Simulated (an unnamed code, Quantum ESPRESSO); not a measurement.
# CsH (Pm-3m): potentials for phonons, part 2 of 3

Wanted: the same phonon run on CsH (Pm-3m) at several levels.

Quantum ESPRESSO 7.5; DFT LDA, scalar-relativistic, plane waves, PseudoDojo norm-conserving pseudopotentials.

So far. Step 2 (A first look): A gap of 2.3 eV opens on this mesh, so the crystal is taken as an insulator; the start stands at -2.0 GPa. Step 4 (Ground state): The cell stands at -0.0060 GPa, close enough for phonons.

## (5) Linear response at Γ

At q = 0 one unit cell holds all displacements; symmetry groups them into irreducible representations that are solved one by one. The response to a field gives ε∞ and the Born charges, which polar modes need.

ph.in

```
phonons
 &inputph
    prefix='x',
    outdir='./tmp',
    fildyn='g.dyn',
    tr2_ph=1.0d-18,
    epsil=.true.,
 /
0.000000000 0.000000000 0.000000000
```

Launch:

```
OMP_NUM_THREADS=1 mpirun -n 2 ph.x -nk 2 -in ph.in > ph.out
```

What it wrote:

```text
[banners, grids, parts of the stress and lines that vanish by symmetry left out]
[banner, memory and clock lines left out]
Program PHONON v.7.5

     ./tmp/x.save/

     IMPORTANT: XC functional enforced from input :
     Exchange-correlation= PW
                           (   1   4   0   0   0   0   0)
     Any further DFT definition will be discarded
     Please, verify this is what you really want

     G-vector sticks info

     Reading collected, re-writing distributed wavefunctions in ./tmp/

     Number and degeneracy of irreps per q-point
       N         xq(1)         xq(2)         xq(3)   N irreps
       1   0.000000000   0.000000000   0.000000000       2
        3   3

     Calculation of q =    0.0000000   0.0000000   0.0000000

     phonons

     bravais-lattice index     =            0
     lattice parameter (alat)  =       6.8721  a.u.
     unit-cell volume          =     324.5391 (a.u.)^3
     number of atoms/cell      =            2
     number of atomic types    =            2
     kinetic-energy cut-off    =      74.0000  Ry
     charge density cut-off    =     296.0000  Ry
     convergence threshold     =      1.0E-18
     beta                      =       0.7000
     number of iterations used =            4
     Exchange-correlation= PW
                           (   1   4   0   0   0   0   0)

     celldm(1)=    6.87209  celldm(2)=    0.00000  celldm(3)=    0.00000
     celldm(4)=    0.00000  celldm(5)=    0.00000  celldm(6)=    0.00000

     crystal axes: (cart. coord. in units of alat)
               a(1) = (  1.0000  0.0000  0.0000 )
               a(2) = (  0.0000  1.0000  0.0000 )
               a(3) = (  0.0000  0.0000  1.0000 )

     reciprocal axes: (cart. coord. in units 2 pi/alat)
               b(1) = (  1.0000  0.0000  0.0000 )
               b(2) = (  0.0000  1.0000  0.0000 )
               b(3) = (  0.0000  0.0000  1.0000 )

     Atoms inside the unit cell:

     Cartesian axes

     site n.  atom      mass           positions (alat units)
        1  Cs    132.9055   tau(    1) = (    0.00000    0.00000    0.00000  )
        2  H       1.0080   tau(    2) = (    0.50000    0.50000    0.50000  )

     Computing dynamical matrix for
                    q = (   0.0000000   0.0000000   0.0000000 )

     49 Sym.Ops. (with q -> -q+G )

     G cutoff =  354.0870  (  28017 G-vectors)     FFT grid: ( 40, 40, 40)
     number of k points=    20
                       cart. coord. in units 2pi/alat
        k(    1) = (   0.0000000   0.0000000   0.0000000), wk =   0.0092593
        k(    2) = (   0.0000000   0.0000000   0.1666667), wk =   0.0555556
        k(    3) = (   0.0000000   0.0000000   0.3333333), wk =   0.0555556
        [... further k-points left out ...]

     PseudoPot. # 1 for Cs read from file:
     ./pseudo/Cs.upf
     Pseudo is Norm-conserving + core correction, Zval =  9.0
     Using radial grid of 2328 points,  8 beta functions with:
                l(1) =   0
                l(2) =   0
                l(3) =   1
                l(4) =   1
                l(5) =   2
                l(6) =   2
                l(7) =   3
                l(8) =   3

     PseudoPot. # 2 for H  read from file:
     ./pseudo/H.upf
     Pseudo is Norm-conserving, Zval =  1.0
     Using radial grid of 1180 points,  3 beta functions with:
                l(1) =   0
                l(2) =   0
                l(3) =   1

     Mode symmetry, O_h (m-3m)  point group:

     Electric field:
     Dielectric constant
     Born effective charges as d Force / d E

     Atomic displacements:
     There are    2 irreducible representations

     Representation     1      3 modes -  To be done

     Representation     2      3 modes -  To be done

     Alpha used in Ewald sum =   2.8000

     Electric Fields Calculation

      thresh= 1.000E-02 alpha_mix =  0.700 |ddv_scf|^2 =  8.500E-08

      thresh= 2.916E-05 alpha_mix =  0.700 |ddv_scf|^2 =  1.060E-08

      thresh= 1.029E-05 alpha_mix =  0.700 |ddv_scf|^2 =  9.656E-11

      thresh= 9.827E-07 alpha_mix =  0.700 |ddv_scf|^2 =  3.664E-12

      thresh= 1.914E-07 alpha_mix =  0.700 |ddv_scf|^2 =  9.938E-15

      thresh= 9.969E-09 alpha_mix =  0.700 |ddv_scf|^2 =  1.578E-17

      thresh= 3.972E-10 alpha_mix =  0.700 |ddv_scf|^2 =  4.605E-19

     End of electric fields calculation

          Dielectric constant in cartesian axis

          (       4.251844702       0.000000000       0.000000000 )
          (       0.000000000       4.251844702       0.000000000 )
          (       0.000000000       0.000000000       4.251844702 )

          Effective charges (d Force / dE) in cartesian axis without acoustic sum rule applied (asr)

           atom    1  Cs    Mean Z*:        1.17112
      Ex  (        1.17112        0.00000        0.00000 )
      Ey  (        0.00000        1.17112        0.00000 )
      Ez  (        0.00000        0.00000        1.17112 )
           atom    2  H     Mean Z*:       -1.17596
      Ex  (       -1.17596        0.00000        0.00000 )
      Ey  (        0.00000       -1.17596        0.00000 )
      Ez  (        0.00000        0.00000       -1.17596 )

          Effective charges Sum: Mean:       -0.00484
             -0.00484        0.00000        0.00000
              0.00000       -0.00484        0.00000
              0.00000        0.00000       -0.00484

          Effective charges (d Force / dE) in cartesian axis with asr applied:
           atom    1  Cs    Mean Z*:        1.17354
      E*x (        1.17354        0.00000        0.00000 )
      E*y (        0.00000        1.17354        0.00000 )
      E*z (        0.00000        0.00000        1.17354 )
           atom    2  H     Mean Z*:       -1.17354
      E*x (       -1.17354        0.00000        0.00000 )
      E*y (        0.00000       -1.17354        0.00000 )
      E*z (        0.00000        0.00000       -1.17354 )

     Representation #   1 modes #   1   2   3

     Self-consistent Calculation

      thresh= 1.000E-02 alpha_mix =  0.700 |ddv_scf|^2 =  5.588E-09

      thresh= 7.475E-06 alpha_mix =  0.700 |ddv_scf|^2 =  1.934E-10

      thresh= 1.391E-06 alpha_mix =  0.700 |ddv_scf|^2 =  1.212E-11

      thresh= 3.482E-07 alpha_mix =  0.700 |ddv_scf|^2 =  7.977E-14

      thresh= 2.824E-08 alpha_mix =  0.700 |ddv_scf|^2 =  4.230E-16

      thresh= 2.057E-09 alpha_mix =  0.700 |ddv_scf|^2 =  7.888E-18

      thresh= 2.809E-10 alpha_mix =  0.700 |ddv_scf|^2 =  5.802E-20

     End of self-consistent calculation

     Convergence has been achieved

     Representation #   2 modes #   4   5   6

     Self-consistent Calculation

      thresh= 1.000E-02 alpha_mix =  0.700 |ddv_scf|^2 =  1.831E-07

      thresh= 4.279E-05 alpha_mix =  0.700 |ddv_scf|^2 =  1.494E-08

      thresh= 1.222E-05 alpha_mix =  0.700 |ddv_scf|^2 =  1.733E-10

      thresh= 1.316E-06 alpha_mix =  0.700 |ddv_scf|^2 =  4.528E-13

      thresh= 6.729E-08 alpha_mix =  0.700 |ddv_scf|^2 =  2.790E-15

      thresh= 5.282E-09 alpha_mix =  0.700 |ddv_scf|^2 =  3.191E-17

      thresh= 5.649E-10 alpha_mix =  0.700 |ddv_scf|^2 =  1.487E-19

     End of self-consistent calculation

     Convergence has been achieved

     Number of q in the star =    1
     List of q in the star:
          1   0.000000000   0.000000000   0.000000000

          Dielectric constant in cartesian axis

          (       4.251844702       0.000000000       0.000000000 )
          (       0.000000000       4.251844702       0.000000000 )
          (       0.000000000       0.000000000       4.251844702 )

          Effective charges (d Force / dE) in cartesian axis without acoustic sum rule applied (asr)

           atom    1  Cs    Mean Z*:        1.17112
      Ex  (        1.17112        0.00000        0.00000 )
      Ey  (        0.00000        1.17112        0.00000 )
      Ez  (        0.00000        0.00000        1.17112 )
           atom    2  H     Mean Z*:       -1.17596
      Ex  (       -1.17596        0.00000        0.00000 )
      Ey  (        0.00000       -1.17596        0.00000 )
      Ez  (        0.00000        0.00000       -1.17596 )

          Effective charges Sum: Mean:       -0.00484
             -0.00484        0.00000        0.00000
              0.00000       -0.00484        0.00000
              0.00000        0.00000       -0.00484

          Effective charges (d Force / dE) in cartesian axis with asr applied:
           atom    1  Cs    Mean Z*:        1.17354
      E*x (        1.17354        0.00000        0.00000 )
      E*y (        0.00000        1.17354        0.00000 )
      E*z (        0.00000        0.00000        1.17354 )
           atom    2  H     Mean Z*:       -1.17354
      E*x (       -1.17354        0.00000        0.00000 )
      E*y (        0.00000       -1.17354        0.00000 )
      E*z (        0.00000        0.00000       -1.17354 )

     Diagonalizing the dynamical matrix

     q = (    0.000000000   0.000000000   0.000000000 )

 **************************************************************************
     freq (    1) =       0.012377 [THz] =       0.412859 [cm-1]
     freq (    2) =       0.012377 [THz] =       0.412859 [cm-1]
     freq (    3) =       0.012377 [THz] =       0.412859 [cm-1]
     freq (    4) =      12.461263 [THz] =     415.662979 [cm-1]
     freq (    5) =      12.461263 [THz] =     415.662979 [cm-1]
     freq (    6) =      12.461263 [THz] =     415.662979 [cm-1]
 **************************************************************************

     Mode symmetry, O_h (m-3m)  point group:

     freq (   1-   3) =          0.4  [cm-1]   --> T_1u G_15  G_4- I
     freq (   4-   6) =        415.7  [cm-1]   --> T_1u G_15  G_4- I
```

Read from the output:

- miss of the charge sum rule: 0.004840 e
- largest acoustic frequency at the zone centre before the sum rule: 0.41 cm⁻¹
- highest optical zone-centre mode (no LO-TO term): 415.7 cm⁻¹
- lowest optical zone-centre mode: 415.7 cm⁻¹
- mean high-frequency dielectric constant: 4.252
- largest Born charge in size (third of the trace): 1.176 e

Optical modes; normalised displacements of the dynamical-matrix file. Modes at Γ, with each element's share of the kinetic energy:

| mode | frequency (cm⁻¹) | symmetry | Cs % | H % |
| --- | --- | --- | --- | --- |
| 1 | 415.7 | T1u | 1 | 99 |
| 2 | 415.7 | T1u | 1 | 99 |
| 3 | 415.7 | T1u | 1 | 99 |

Displacements in mode 2 (415.7 cm⁻¹), the largest set to 1:
```
Cs1  0.00  0.00 -0.01
H2   0.00  0.00  1.00
```

Born charge (rows field, columns displacement), before the sum rule (e), principal values of the symmetric part by kind of site:

| atom | atoms with these values | low | middle | high | mean |
| --- | --- | --- | --- | --- | --- |
| Cs1 | 1 | 1.17 | 1.17 | 1.17 | 1.17 |
| H2 | 1 | -1.18 | -1.18 | -1.18 | -1.18 |

In full for H2:

```
-1.18  0.00  0.00
 0.00 -1.18  0.00
 0.00  0.00 -1.18
```

High-frequency dielectric tensor:

```
4.25 0.00 0.00
0.00 4.25 0.00
0.00 0.00 4.25
```

The acoustic modes at Γ come out as far as 0.4 cm⁻¹ from zero, where they should vanish, a small numerical error; the Born charges miss their sum rule by 0.0048 e, which is good.

## (6) Modes with the sum rule

A rigid shift of the crystal must cost nothing, but grids and finite bases break this; the acoustic sum rule is imposed before the matrix is diagonalised again. With Born charges the intensities follow, and the static dielectric tensor.

dynmat.in

```
 &input
    fildyn='g.dyn',
    asr='simple',
    lperm=.true.,
 /
```

Launch:

```
dynmat.x -in dynmat.in > dynmat.out
```

What it wrote:

```text
[banner, memory and clock lines left out]
Program DYNMAT v.7.5

     Reading Dynamical Matrix from file g.dyn
     ...Force constants read
     ...epsilon and Z* read
     A direction for q was not specified:TO-LO splitting will be absent

     Polarizability (A^3 units)
     multiply by 0.479858 for Clausius-Mossotti correction
        12.444870    0.000000    0.000000
         0.000000   12.444870    0.000000
         0.000000    0.000000   12.444870

     IR activities are in (D/A)^2/amu units

# mode   [cm-1]    [THz]      IR
    1     -0.00   -0.0000    0.0000
    2     -0.00   -0.0000    0.0000
    3      0.00    0.0000    0.0000
    4    415.64   12.4606   31.7602
    5    415.64   12.4606   31.7602
    6    415.64   12.4606   31.7602

Electronic dielectric permittivity tensor (relative, adimensional)
         4.251845    0.000000    0.000000
         0.000000    4.251845    0.000000
         0.000000    0.000000    4.251845

 ... with zone-center polar mode contributions
        12.405024    0.000000    0.000000
         0.000000   12.405024    0.000000
         0.000000    0.000000   12.405024
```

This step gave:

```yaml
highest_optical_zone_centre_mode_no_lo_to_term: 415.6 cm⁻¹
lowest_optical_zone_centre_mode: 415.6 cm⁻¹
mean_static_dielectric_constant: 12.40
```

Zone-centre frequencies as printed; negative means imaginary. Modes:

| mode | frequency (cm⁻¹) |
| --- | --- |
| 1 | 0 |
| 2 | 0 |
| 3 | 0 |
| 4 | 415.6 |
| 5 | 415.6 |
| 6 | 415.6 |

Degenerate modes summed, no LO-TO term. Lines of the infrared spectrum (strongest = 100):

| position (cm⁻¹) | lines merged | label | IR intensity, relative |
| --- | --- | --- | --- |
| 416 | 3 | T1u | 100 |

Static dielectric tensor (ions relaxed, fixed cell):

```
12.40  0.00  0.00
 0.00 12.40  0.00
 0.00  0.00 12.40
```

The rule moves no optical mode by more than 0.1 cm⁻¹.

## (7) Modes along a direction of q (1 0 0)

A longitudinal polar mode sets up a macroscopic field that stiffens it; the term hangs on the direction from which q goes to zero.

dynmat.in

```
 &input
    fildyn='g.dyn',
    asr='simple',
    q(1)=1.0,
    q(2)=0.0,
    q(3)=0.0,
 /
```

Launch:

```
dynmat.x -in dynmat.in > dynmat.out
```

What it wrote:

```text
[banner, memory and clock lines left out]
Program DYNMAT v.7.5

     Reading Dynamical Matrix from file g.dyn
     ...Force constants read
     ...epsilon and Z* read

     Polarizability (A^3 units)
     multiply by 0.479858 for Clausius-Mossotti correction
        12.444870    0.000000    0.000000
         0.000000   12.444870    0.000000
         0.000000    0.000000   12.444870

     IR activities are in (D/A)^2/amu units

# mode   [cm-1]    [THz]      IR
    1     -0.00   -0.0000    0.0000
    2      0.00    0.0000    0.0000
    3      0.00    0.0000    0.0000
    4    415.64   12.4606   31.7602
    5    415.64   12.4606   31.7602
    6    709.95   21.2839   31.7602
```

Numbers from this step:

* highest mode moved by the LO-TO term: 710.0 cm⁻¹

Zone-centre frequencies as printed; negative means imaginary. Modes:

| mode | frequency (cm⁻¹) |
| --- | --- |
| 1 | 0 |
| 2 | 0 |
| 3 | 0 |
| 4 | 415.6 |
| 5 | 415.6 |
| 6 | 710 |

The field moves one mode, from 416 to 710 cm⁻¹; the others stay.

## (8) Relaxing the cell and atoms, LDA, GBRV ultrasoft

Each level has its own equilibrium cell, and frequencies belong to that cell.

The potential files change with the level, under the same file names as before.

This step: DFT LDA, scalar-relativistic, plane waves, GBRV ultrasoft pseudopotentials (Quantum ESPRESSO 7.5).

relax.in

```
 &control
    calculation='vc-relax',
    prefix='x',
    outdir='./tmp',
    pseudo_dir='./pseudo',
    tprnfor=.true.,
    tstress=.true.,
    forc_conv_thr=2.0d-05,
    etot_conv_thr=1.0d-07,
    nstep=40,
 /
 &system
    ibrav=0,
    nat=2,
    ntyp=2,
    ecutwfc=40.0,
    ecutrho=240.0,
    occupations='fixed',
    nbnd=7,
 /
 &electrons
    conv_thr=1.0d-11,
    mixing_beta=0.7,
    electron_maxstep=100,
 /
 &ions
 /
 &cell
    press_conv_thr=0.1,
 /
ATOMIC_SPECIES
 Cs    132.9055  Cs.upf
 H       1.0080  H.upf
CELL_PARAMETERS angstrom
     3.636554869    0.000000000    0.000000000
     0.000000000    3.636554869    0.000000000
     0.000000000    0.000000000    3.636554869
ATOMIC_POSITIONS crystal
 Cs     0.000000000   0.000000000   0.000000000
 H      0.500000000   0.500000000   0.500000000
K_POINTS automatic
 6 6 6 0 0 0
```

Launch:

```
OMP_NUM_THREADS=1 mpirun -n 2 pw.x -nk 2 -in relax.in > relax.out
```

What it wrote:

```text
[banners, grids, parts of the stress and lines that vanish by symmetry left out]
[banner, memory and clock lines left out]
Program PWSCF v.7.5

[...]
kinetic-energy cutoff     =      40.0000  Ry
     charge density cutoff     =     240.0000  Ry
     scf convergence threshold =      1.0E-11
[...]
energy convergence thresh.=      1.0E-07
     force convergence thresh. =      2.0E-05
     press convergence thresh. =      1.0E-01
     Exchange-correlation=  SLA  PZ   NOGX NOGC
                           (   1   1   0   0   0   0   0)
[...]
48 Sym. Ops., with inversion, found
[...]
number of k points=    20
[...]
End of self-consistent calculation
[...]
highest occupied, lowest unoccupied level (ev):     5.3524    7.7810
!    total energy              =     -64.21356954 Ry
[...]
convergence has been achieved in   9 iterations
[...]
kinetic-energy cutoff     =      40.0000  Ry
     charge density cutoff     =     240.0000  Ry
     scf convergence threshold =      1.0E-13
[...]
press convergence thresh. =      1.0E-01
     Exchange-correlation=  SLA  PZ   NOGX NOGC
                           (   1   1   0   0   0   0   0)
[...]
48 Sym. Ops., with inversion, found
[...]
number of k points=    20
[...]
End of self-consistent calculation
[...]
highest occupied, lowest unoccupied level (ev):     5.3966    7.8228
!    total energy              =     -64.21357489 Ry
[...]
convergence has been achieved in  11 iterations
[...]
atom    1 type  1   force =     0.00000000    0.00000000    0.00000000
     atom    2 type  2   force =     0.00000000    0.00000000    0.00000000
     Total force =     0.000000     Total SCF correction =     0.000000
[...]
total   stress  (Ry/bohr**3)                   (kbar)     P=        0.00
[...]
XML data file, charge density, pseudopotentials, collected wavefunctions
```

Relaxation path:

| step | energy less that of the first step (eV) | largest force (eV/Å) | pressure (GPa) | volume (Å³) |
| --- | --- | --- | --- | --- |
| 1 | 0.0000 | 0.0000 | -0.10 | 48.09 |
| 2 | 0.0000 | 0.0000 | -0.09 | 48.07 |
| 3 | 0.0000 | 0.0000 | -0.08 | 48.03 |
| 4 | -0.0001 | 0.0000 | -0.06 | 47.97 |
| 5 | -0.0001 | 0.0000 | -0.02 | 47.89 |
| 6 | -0.0001 | 0.0000 | 0.00 | 47.83 |
| 7 | -0.0001 | 0.0000 | 0.00 | 47.83 |
| 8 | -0.0001 | 0.0000 | 0.00 | 47.83 |

| conventional cell, symmetrised | before | after | change |
| --- | --- | --- | --- |
| a (Å) | 3.637 | 3.630 | -0.2 % |
| b (Å) | 3.637 | 3.630 | -0.2 % |
| c (Å) | 3.637 | 3.630 | -0.2 % |
| volume (Å³/atom) | 24.05 | 23.92 | -0.5 % |

The relaxed structure:

```
Cs H
1.0
     3.63003    0.00000    0.00000
     0.00000    3.63003    0.00000
     0.00000    0.00000    3.63003
Cs H
1 1
Direct
  0.00000 0.00000 0.00000
  0.50000 0.50000 0.50000
```

This step gave:

* volume per atom: 23.92 Å³
* pressure: 0 GPa
* gap on the k-mesh: 2.426 eV

The volume changes by -0.5 % from the cell with which this run began.

## (9) Ground state, LDA, GBRV ultrasoft

scf.in

```
 &control
    calculation='scf',
    prefix='x',
    outdir='./tmp',
    pseudo_dir='./pseudo',
    tprnfor=.true.,
    tstress=.true.,
 /
 &system
    ibrav=0,
    nat=2,
    ntyp=2,
    ecutwfc=40.0,
    ecutrho=240.0,
    occupations='fixed',
    nbnd=7,
 /
 &electrons
    conv_thr=1.0d-12,
    mixing_beta=0.7,
    electron_maxstep=100,
 /
ATOMIC_SPECIES
 Cs    132.9055  Cs.upf
 H       1.0080  H.upf
CELL_PARAMETERS angstrom
     3.630032735    0.000000000    0.000000000
     0.000000000    3.630032735    0.000000000
     0.000000000    0.000000000    3.630032735
ATOMIC_POSITIONS crystal
 Cs     0.000000000   0.000000000   0.000000000
 H      0.500000000   0.500000000   0.500000000
K_POINTS automatic
 6 6 6 0 0 0
```

Launch:

```
OMP_NUM_THREADS=1 mpirun -n 2 pw.x -nk 2 -in scf.in > scf.out
```

What it wrote:

```text
[banners, grids, parts of the stress and lines that vanish by symmetry left out]
[banner, memory and clock lines left out]
Program PWSCF v.7.5

[...]
kinetic-energy cutoff     =      40.0000  Ry
     charge density cutoff     =     240.0000  Ry
     scf convergence threshold =      1.0E-12
[...]
Exchange-correlation=  SLA  PZ   NOGX NOGC
                           (   1   1   0   0   0   0   0)
[...]
48 Sym. Ops., with inversion, found
[...]
number of k points=    20
[...]
End of self-consistent calculation
[...]
highest occupied, lowest unoccupied level (ev):     5.3966    7.8228
!    total energy              =     -64.21357489 Ry
[...]
convergence has been achieved in  10 iterations
[...]
atom    1 type  1   force =     0.00000000    0.00000000    0.00000000
     atom    2 type  2   force =     0.00000000    0.00000000    0.00000000
     Total force =     0.000000     Total SCF correction =     0.000000
[...]
total   stress  (Ry/bohr**3)                   (kbar)     P=        0.00
[...]
XML data file, charge density, pseudopotentials, collected wavefunctions
```

(Part 2 of 3 ends here.)

[Host names and launcher messages were left out of these logs when they were recorded.]

[Logs are printed without paths, hosts, clocks, repeated set-up lines and the standing remarks that a program may print on its own settings, such as how far it seeks lower states.]

[Hosts, paths, dates, database ids (printed as entryN), source tags and the programs' standing remarks are cut or masked in the printed files.]
